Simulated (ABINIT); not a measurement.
**K2S (Fm-3m): refractive index against wavelength**

The refractive index of K2S (Fm-3m) below the direct gap (2.60 eV on the mesh) is read from one computed spectrum, n = √(Re ε).

Cell: a, b, c = 5.226, 5.226, 5.226 Å (primitive vectors), 3 atoms.

Method: ABINIT 10.8.3, PBE, independent particles, k-mesh 8×8×8, Lorentzian half width 0.05 eV.

Launch of the response step: `optic optic.abi`. The run took 97 s, its band step included, on 4 threads of Intel(R) Xeon(R) 6975P-C (Granite Rapids), with other jobs on the host.

```tsv
wavelength (nm)	photon energy E (eV)	n
3000	0.413	1.8759
2000	0.620	1.8810
1550	0.800	1.8873
1310	0.946	1.8938
1064	1.165	1.9059
850	1.459	1.9280
700	1.771	?
```

In the single-oscillator model n² − 1 = E₀E_d/(E₀² − E²), so 1/(n² − 1) = E₀/E_d − E²/(E₀E_d) is linear in E².

Working, on the rows shown:

| x = E² (eV²) | y = 1/(n² − 1) |
| --- | --- |
| 0.170801 | 0.396983 |
| 0.384302 | 0.393986 |
| 0.639837 | 0.390335 |
| 0.895757 | 0.386626 |
| 1.35784 | 0.379874 |
| 2.12762 | 0.368028 |

Means: x̄ = 0.92936, ȳ = 0.38597. Σ(x − x̄)(y − ȳ) = -0.03812, Σ(x − x̄)² = 2.577. Slope = -0.03812 / 2.577 = -0.01479; intercept = ȳ − slope · x̄ = 0.39972. Turned back into n, the line misses the rows shown by at most 0.00044.

Question: Fill in the last column of the withheld row.

Answer: At x = 3.1372 the line gives y = 0.35331, that is 1.9571. The run gave 1.9609, so the extrapolation is off by 0.0038, 4 % of the range in the table.

Refitted with all rows, the slope is -0.01531 and the intercept 0.4001. These give E₀ = √(intercept/−slope) = 5.11 eV and E_d = E₀/intercept = 12.8 eV; E₀ is 2.0 times the direct gap. The electronic limit at long wavelengths, without lattice vibrations, is n = √(1 + 1/intercept) = 1.871. Excitons are left out and so are local fields; PBE gaps are as a rule too small. The values come from a sum over the points of one k-mesh and carry its error, which grows as the direct gap shrinks.

[Logs are printed without paths, hosts, clocks, repeated set-up lines and the standing remarks that a program may print on its own settings, such as how far it seeks lower states.]
